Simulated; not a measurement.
# hypothetical NaVBr3: parallel and opposed starts, part 2 of 2

Wanted: the moments of hypothetical NaVBr3 and the energy of each order that was tried.

Plane-wave spin-polarised DFT; first run at LDA with U = 2.56 eV on V d; each input names its own settings.

So far, largest site moment (μB): step 4 (run 1 (ferro +)) 2.49.

### Step 5. Start 2: antiferro q=(1/2,1/2,1/2) +−

Level of this step: LDA with U = 2.56 eV on V d; plane-wave spin-polarised DFT, collinear, default PAW files, self-consistent single point.

Wavevectors q are in fractions of the reciprocal vectors of the first cell as typed.

Now an order with opposed moments, at the same cutoff and smearing.

To compare like with like, the orbital state of the lowest run so far is carried over.

The cell is doubled to 10 atoms to hold this order.

File input.yaml:

```yaml
crystal:
  lattice:
    - [10.24117678, 0.0, 0.0]
    - [5.12058839, 5.12058839, 0.0]
    - [5.12058839, 0.0, 5.12058839]
  atoms:
    - { symbol: Na, position: [0.0, 0.0, 0.0] }
    - { symbol: Na, position: [0.5, 0.0, 0.0] }
    - { symbol: V, position: [0.75, 0.5, 0.5], spin: 2.0 }
    - { symbol: V, position: [0.25, 0.5, 0.5], spin: -2.0 }
    - { symbol: Br, position: [0.0, 0.0, 0.5] }
    - { symbol: Br, position: [0.5, 0.0, 0.5] }
    - { symbol: Br, position: [0.0, 0.5, 0.0] }
    - { symbol: Br, position: [0.5, 0.5, 0.0] }
    - { symbol: Br, position: [0.5, 0.5, 0.5] }
    - { symbol: Br, position: [0.0, 0.5, 0.5] }
magnetization:
  spin_polarized: true
kpoints:
  mp_grid: { grid: [3, 6, 6] }
hamiltonian:
  xc: lda
  hubbard:
    occupation_matrices:
      a1_more:
        matrix:
          - [0.1836, 0.0, 0.0, 0.0, 0.0]
          - [0.0, 0.9874, 0.0, 0.0, 0.0]
          - [0.0, 0.0, 0.9874, 0.0, 0.0]
          - [0.0, 0.0, 0.0, 0.1836, 0.0]
          - [0.0, 0.0, 0.0, 0.0, 0.9874]
      a1_less:
        matrix:
          - [0.1367, 0.0, 0.0, 0.0, 0.0]
          - [0.0, 0.0461, 0.0, 0.0, 0.0]
          - [0.0, 0.0, 0.0461, 0.0, 0.0]
          - [0.0, 0.0, 0.0, 0.1367, 0.0]
          - [0.0, 0.0, 0.0, 0.0, 0.0461]
    sites:
      - { site: 2, l: d, u_eff: 2.56, starting_ns: [{ spin: up, occupation_matrix: a1_more }, { spin: down, occupation_matrix: a1_less }] }
      - { site: 3, l: d, u_eff: 2.56, starting_ns: [{ spin: up, occupation_matrix: a1_less }, { spin: down, occupation_matrix: a1_more }] }
scf:
  occupations: { method: fermi_dirac, width: 0.05 }
  lower_state_search: "off"
checkpoint:
  write: ground.run
  compress: false
  write_wavefunctions: false
  write_every: 100000
```

Command:

```bash
$ dft run input.yaml --threads 2 --pin off --max-ram 5120MiB --backend cpu --events-out ev --progress --plain --runs-dir out
```

Numbers of over 12 decimals in the logs are rounded to 6 here.

What it wrote:

```text
[...]
Crystal: 10 atoms, lattice volume = 268.528 Å³
Basis set: ecut = 420 eV, 5209 PW (Γ)
Bands: 55, of which v1, the nominal top of the filled ones, is band 43 counted from 1 (42 counted from 0)
Symmetry: 48 space group operations
[...]
k-points: 10 of 108
[...]
Starting moments: Σ|m| = 4 μB on 2 of 10 sites
Starting magnetic order: antiferromagnet; a translation exchanges its spin sublattices: spin-degenerate at every k-point
[...]
SCF iter   1: F=—  HF=-24831.413423 eV  |F-HF|=—  |Δ(HF+E_count)|=         —  Δρ=8.11e-2 (↑8.11e-2 ↓8.11e-2)  dr2=9.16e1  dr2_m=2.47e0  M=0.000 μB ∫|m|=6.238 μB  β_m=1.00  ethr=3.10e-3  ⟨swp⟩=9.8  Hψ=2475  notcnv=0  defer=7
[...]
SCF iter  12: F=-24823.506052 eV  HF=-24823.506052 eV  |F-HF|=1.42e-10  |Δ(HF+E_count)|=   1.68e-9  Δρ=5.35e-7 (↑5.35e-7 ↓5.35e-7)  dr2=4.45e-9  dr2_m=8.12e-11  M=0.000 μB ∫|m|=6.297 μB  ethr=8.99e-11  ⟨swp⟩=1.0  Hψ=1477  notcnv=0
SCF 1 converged in 12 iterations: F = -24823.506052 eV  dr2 = 4.45e-9
[...]
SCF converged after 12 iterations
an eigenvalue changed by more than its tolerance at an iteration that met the thresholds in force, so the SCF went on 1 time: the last check found none over its tolerance
Magnetization: 0.0000 μB (43.0000 up, 43.0000 down)
Absolute magnetization: 6.2997 μB (∫|ρ↑−ρ↓|, with the PAW one-centre terms)
[...]
Per-site moments (μB) at R_I (Å): [(-2.90003934579389e-16, 1.493581), (2.900039345793891e-16, 1.493581), (2.510397, 1.056121), (-2.510397, 1.056121), (4.72427913256288e-17, 1.056121), (-4.7242791325628885e-17, 1.056121), (-5.4781694998976554e-17, 1.056121), (5.478169499897658e-17, 1.056121), (-7.454298884839335e-17, 1.056121), (7.72572896901773e-17, 1.056121)]
Free energy (F): -24823.506052 eV
[...]
Internal energy: -24823.506052 eV  (E = F + TS)
E sigma→0 (E₀):  -24823.506052 eV
Fermi energy:    5.220985 eV
[...]
--- Specified on-site occupations, and those of the state reported ---
  electrons in the specified blocks: 7.4822 specified, 7.5095 found
  site 2 (l=d) ↑: largest change of an orbital's occupation 0.0133; electrons 3.3294 specified, 3.3482 found; spectral distance 0.0193
  site 3 (l=d) ↓: largest change of an orbital's occupation 0.0133; electrons 3.3294 specified, 3.3482 found; spectral distance 0.0193
[...]
Occupation matrices written to <dir>
```

It took 9.1 s on 2 threads of Arm Neoverse V1, shared host; peak memory 0.76 GiB; 17 s of CPU time.

Site moment by atom:

```csv
atom,site moment (μB)
Na1,0.00
Na2,0.00
V3,2.51
V4,-2.51
Br5,0.00
Br6,0.00
Br7,0.00
Br8,0.00
Br9,0.00
Br10,0.00
```

The run ends antiferromagnetic, with moments up to 2.51 μB, 12.7 meV an atom below the first run in free energy.

### Step 6. Start 3: antiferro q=(0,0,1/2) +−

A self-consistent run from these starting moments shows which magnetic state they lead to.

To compare like with like, the orbital state of the lowest run so far is carried over.

The cell is doubled to 10 atoms to hold this order.

This run holds the same structure in another cell (a 10.241 → 5.121 Å, b 7.242 → 5.121 Å, c 7.242 → 10.241 Å, α 60.0 → 90.0°, β 45.0 → 90.0°, γ 45.0 → 90.0°).

File input.yaml:

```yaml
crystal:
  lattice:
    - [5.12058839, 0.0, 0.0]
    - [0.0, 5.12058839, 0.0]
    - [0.0, 0.0, 10.24117678]
  atoms:
    - { symbol: Na, position: [0.0, 0.0, 0.0] }
    - { symbol: Na, position: [0.0, 0.0, 0.5] }
    - { symbol: V, position: [0.5, 0.5, 0.25], spin: 2.0 }
    - { symbol: V, position: [0.5, 0.5, 0.75], spin: -2.0 }
    - { symbol: Br, position: [0.5, 0.0, 0.25] }
    - { symbol: Br, position: [0.5, 0.0, 0.75] }
    - { symbol: Br, position: [0.5, 0.5, 0.0] }
    - { symbol: Br, position: [0.5, 0.5, 0.5] }
    - { symbol: Br, position: [0.0, 0.5, 0.25] }
    - { symbol: Br, position: [0.0, 0.5, 0.75] }
magnetization:
  spin_polarized: true
kpoints:
  mp_grid: { grid: [6, 6, 3] }
hamiltonian:
  xc: lda
  hubbard:
    occupation_matrices:
      a1_more:
        matrix:
          - [0.1969, 0.0, 0.0, 0.0, 0.0]
          - [0.0, 0.9848, 0.0, 0.0, 0.0]
          - [0.0, 0.0, 0.9848, 0.0, 0.0]
          - [0.0, 0.0, 0.0, 0.1969, 0.0]
          - [0.0, 0.0, 0.0, 0.0, 0.9848]
      a1_less:
        matrix:
          - [0.1278, 0.0, 0.0, 0.0, 0.0]
          - [0.0, 0.0503, 0.0, 0.0, 0.0]
          - [0.0, 0.0, 0.0503, 0.0, 0.0]
          - [0.0, 0.0, 0.0, 0.1278, 0.0]
          - [0.0, 0.0, 0.0, 0.0, 0.0503]
    sites:
      - { site: 2, l: d, u_eff: 2.56, starting_ns: [{ spin: up, occupation_matrix: a1_more }, { spin: down, occupation_matrix: a1_less }] }
      - { site: 3, l: d, u_eff: 2.56, starting_ns: [{ spin: up, occupation_matrix: a1_less }, { spin: down, occupation_matrix: a1_more }] }
scf:
  occupations: { method: fermi_dirac, width: 0.05 }
  lower_state_search: "off"
checkpoint:
  write: ground.run
  compress: false
  write_wavefunctions: false
  write_every: 100000
```

What it wrote:

```text
[...]
Crystal: 10 atoms, lattice volume = 268.528 Å³
Basis set: ecut = 420 eV, 5195 PW (Γ)
Bands: 55, of which v1, the nominal top of the filled ones, is band 43 counted from 1 (42 counted from 0)
Symmetry: 16 space group operations
[...]
k-points: 20 of 108
[...]
Starting moments: Σ|m| = 4 μB on 2 of 10 sites
[...]
Free energy (F): -24823.426933 eV
[...]
Internal energy: -24823.426933 eV  (E = F + TS)
E sigma→0 (E₀):  -24823.426933 eV
Entropy (-TS):   -0.000000 eV (-0.000 meV/atom)
Fermi energy:    5.046324 eV
[...]
--- Specified on-site occupations, and those of the state reported ---
  electrons in the specified blocks: 7.5094 specified, 7.4925 found
[...]
Occupation matrices written to <dir>
[key lines of the parts left out:]
SCF converged after 11 iterations
Magnetization: 0.0000 μB (43.0000 up, 43.0000 down)
```

Run time: 13 s. Hardware: 2 threads; peak memory 0.83 GiB.

Site moment by atom:

```csv
atom,site moment (μB)
Na1,0.00
Na2,0.00
V3,2.49
V4,-2.49
Br5,0.00
Br6,0.00
Br7,0.00
Br8,0.00
Br9,0.00
Br10,0.00
```

The run ends antiferromagnetic, with moments up to 2.49 μB, 4.81 meV an atom below the first run in free energy.

### Step 7. Start 4: antiferro q=(0,1/2,1/2) +−

The shells start from the occupation matrices of the lowest run so far, in the hope that the orders share one orbital state.

This order needs a doubled cell of 10 atoms.

This run holds the same structure in another cell (b 5.121 → 10.241 Å, c 10.241 → 7.242 Å, α 90.0 → 45.0°).

input.yaml, the sections that differ from step 6:

```yaml
crystal:
  lattice:
    - [5.12058839, 0.0, 0.0]
    - [0.0, 10.24117678, 0.0]
    - [0.0, 5.12058839, 5.12058839]
  atoms:
    - { symbol: Na, position: [0.0, 0.0, 0.0] }
    - { symbol: Na, position: [0.0, 0.5, 0.0] }
    - { symbol: V, position: [0.5, 0.0, 0.5], spin: 2.0 }
    - { symbol: V, position: [0.5, 0.5, 0.5], spin: -2.0 }
    - { symbol: Br, position: [0.5, 0.75, 0.5] }
    - { symbol: Br, position: [0.5, 0.25, 0.5] }
    - { symbol: Br, position: [0.5, 0.25, 0.0] }
    - { symbol: Br, position: [0.5, 0.75, 0.0] }
    - { symbol: Br, position: [0.0, 0.0, 0.5] }
    - { symbol: Br, position: [0.0, 0.5, 0.5] }
kpoints:
  mp_grid: { grid: [6, 3, 6] }
# magnetization, hamiltonian, scf, checkpoint: as in step 6
```

What it wrote:

```text
[...]
Crystal: 10 atoms, lattice volume = 268.528 Å³
Basis set: ecut = 420 eV, 5225 PW (Γ)
Bands: 55, of which v1, the nominal top of the filled ones, is band 43 counted from 1 (42 counted from 0)
Symmetry: 16 space group operations
[...]
k-points: 24 of 108
[...]
Starting moments: Σ|m| = 4 μB on 2 of 10 sites
[...]
Free energy (F): -24823.469451 eV
[...]
Internal energy: -24823.469451 eV  (E = F + TS)
E sigma→0 (E₀):  -24823.469451 eV
Entropy (-TS):   -0.000000 eV (-0.000 meV/atom)
Fermi energy:    5.065903 eV
[...]
--- Specified on-site occupations, and those of the state reported ---
  electrons in the specified blocks: 7.5094 specified, 7.5014 found
[...]
Occupation matrices written to <dir>
[key lines of the parts left out:]
SCF converged after 12 iterations
Magnetization: 0.0000 μB (43.0000 up, 43.0000 down)
```

Wall time 21 s (2 threads); peak memory 0.94 GiB; 38 s of CPU time.

The run ends antiferromagnetic, with moments up to 2.50 μB, 9.06 meV an atom below the first run in free energy.

### Step 8. Order 5, typed as ferro +

The same order again, its shells started from the orbital state of the lowest run.

File input.yaml:

```yaml
crystal:
  lattice:
    - [5.12058839, 0.0, 0.0]
    - [0.0, 5.12058839, 0.0]
    - [0.0, 0.0, 5.12058839]
  atoms:
    - { symbol: Na, position: [0.0, 0.0, 0.0] }
    - { symbol: V, position: [0.5, 0.5, 0.5], spin: 2.0 }
    - { symbol: Br, position: [0.5, 0.0, 0.5] }
    - { symbol: Br, position: [0.5, 0.5, 0.0] }
    - { symbol: Br, position: [0.0, 0.5, 0.5] }
magnetization:
  spin_polarized: true
kpoints:
  mp_grid: { grid: [6, 6, 6] }
hamiltonian:
  xc: lda
  hubbard:
    occupation_matrices:
      a1_more:
        matrix:
          - [0.1969, 0.0, 0.0, 0.0, 0.0]
          - [0.0, 0.9848, 0.0, 0.0, 0.0]
          - [0.0, 0.0, 0.9848, 0.0, 0.0]
          - [0.0, 0.0, 0.0, 0.1969, 0.0]
          - [0.0, 0.0, 0.0, 0.0, 0.9848]
      a1_less:
        matrix:
          - [0.1278, 0.0, 0.0, 0.0, 0.0]
          - [0.0, 0.0503, 0.0, 0.0, 0.0]
          - [0.0, 0.0, 0.0503, 0.0, 0.0]
          - [0.0, 0.0, 0.0, 0.1278, 0.0]
          - [0.0, 0.0, 0.0, 0.0, 0.0503]
    sites:
      - { site: 1, l: d, u_eff: 2.56, starting_ns: [{ spin: up, occupation_matrix: a1_more }, { spin: down, occupation_matrix: a1_less }] }
scf:
  occupations: { method: fermi_dirac, width: 0.05 }
  lower_state_search: "off"
checkpoint:
  write: ground.run
  compress: false
  write_wavefunctions: false
  write_every: 100000
```

What it wrote:

```text
[...]
Crystal: 5 atoms, lattice volume = 134.264 Å³
Basis set: ecut = 420 eV, 2601 PW (Γ)
Bands: 28, of which v1, the nominal top of the filled ones, is band 22 counted from 1 (21 counted from 0)
Symmetry: 48 space group operations
[...]
k-points: 20 of 216
[...]
Starting moments: Σ|m| = 2 μB on 1 of 5 sites
[...]
Free energy (F): -12411.689438 eV
[...]
Internal energy: -12411.689438 eV  (E = F + TS)
E sigma→0 (E₀):  -12411.689438 eV
Entropy (-TS):   -0.000000 eV (-0.000 meV/atom)
Fermi energy:    5.037948 eV
[...]
--- Specified on-site occupations, and those of the state reported ---
  electrons in the specified blocks: 3.7547 specified, 3.7411 found
[...]
Occupation matrices written to <dir>
[key lines of the parts left out:]
SCF converged after 14 iterations
Magnetization: 3.0000 μB (23.0000 up, 20.0000 down)
```

Wall time 6.9 s (2 threads); peak memory 0.46 GiB.

The run ends ferromagnetic, with moments up to 2.49 μB.

It ends on the same state as the earlier run of this order.

### Step 9. Ranking

Lowest of the starts tried; no proof of the ground state. Ranking, by row:

```csv
typed order,final state,order kept,energy over the lowest (meV an atom),energy (meV a magnetic atom),largest moment (μB),net moment (μB a cell),atoms
"antiferro q=(1/2,1/2,1/2) +-",antiferromagnetic,yes,0,0,2.51,0,10
"antiferro q=(0,1/2,1/2) +-",antiferromagnetic,yes,3.66,18.3,2.501,0,10
"antiferro q=(0,0,1/2) +-",antiferromagnetic,yes,7.912,39.56,2.493,0,10
ferro +,ferromagnetic,yes,12.72,63.59,2.487,3,5
```

### Step 10. Check by the couplings

Couplings from a run on the lowest state (constrained moments), for some of the shells:

```csv
pair,distance (Å),mean J (meV),range within the shell (meV)
V–V,5.12,-5.26,0
V–V,7.24,-0.184,0
V–V,8.87,-0.00146,0
```

With E = −Σ J e·e over ordered pairs, summed pair by pair out to 10.24 Å, the orders cost (meV a magnetic atom):

```csv
typed order,self-consistent,from the couplings
"antiferro q=(1/2,1/2,1/2) +-",0.0,0.0
"antiferro q=(0,1/2,1/2) +-",18.3,18.1
"antiferro q=(0,0,1/2) +-",39.6,39.1
ferro +,63.6,63.1
```

### Step 11. Results

```json
{
  "lowest state found": "antiferromagnetic (typed antiferro q=(1/2,1/2,1/2) +−)",
  "largest site moment in that state": "2.51 μB",
  "net moment a cell in that state": "0 μB",
  "next state": "antiferromagnetic, 18.3 meV a magnetic atom higher"
}
```

In words: Of the runs that finished, the antiferromagnetic state from the start «antiferro q=(1/2,1/2,1/2) +−» lies lowest, with moments up to 2.51 μB, 18 meV a magnetic atom below the next, another antiferromagnetic state. The moments on V change by no more than 1 % between the orders, so they keep their size. The couplings rank the orders as the self-consistent runs do; the largest miss is 0.456 meV, on an order at 63.6 meV. Over both relaxations the volume changed by +82.2 %. The shortest V–V distance went from 4.19 to 5.12 Å.

Caveats: Only the starts of this study were tried, which is no proof of the ground state: further patterns and wavevectors are not in the ranking. The program's own search for lower states was off in the run that this rests on. The compound is invented; its stability against other structures was not tested.

[Logs and program files are shortened in this print: banners, set-up blocks, solver, clock and traceback lines can be left out without a mark of their own.]

[Logs are printed without paths, hosts, clocks, repeated set-up lines and the standing remarks that a program may print on its own settings, such as how far it seeks lower states.]

[Hosts, paths, dates, database ids (printed as entryN), source tags and the programs' standing remarks are cut or masked in the printed files.]

[Where a cell is said to come from a database of computed structures, the database is the Materials Project.]
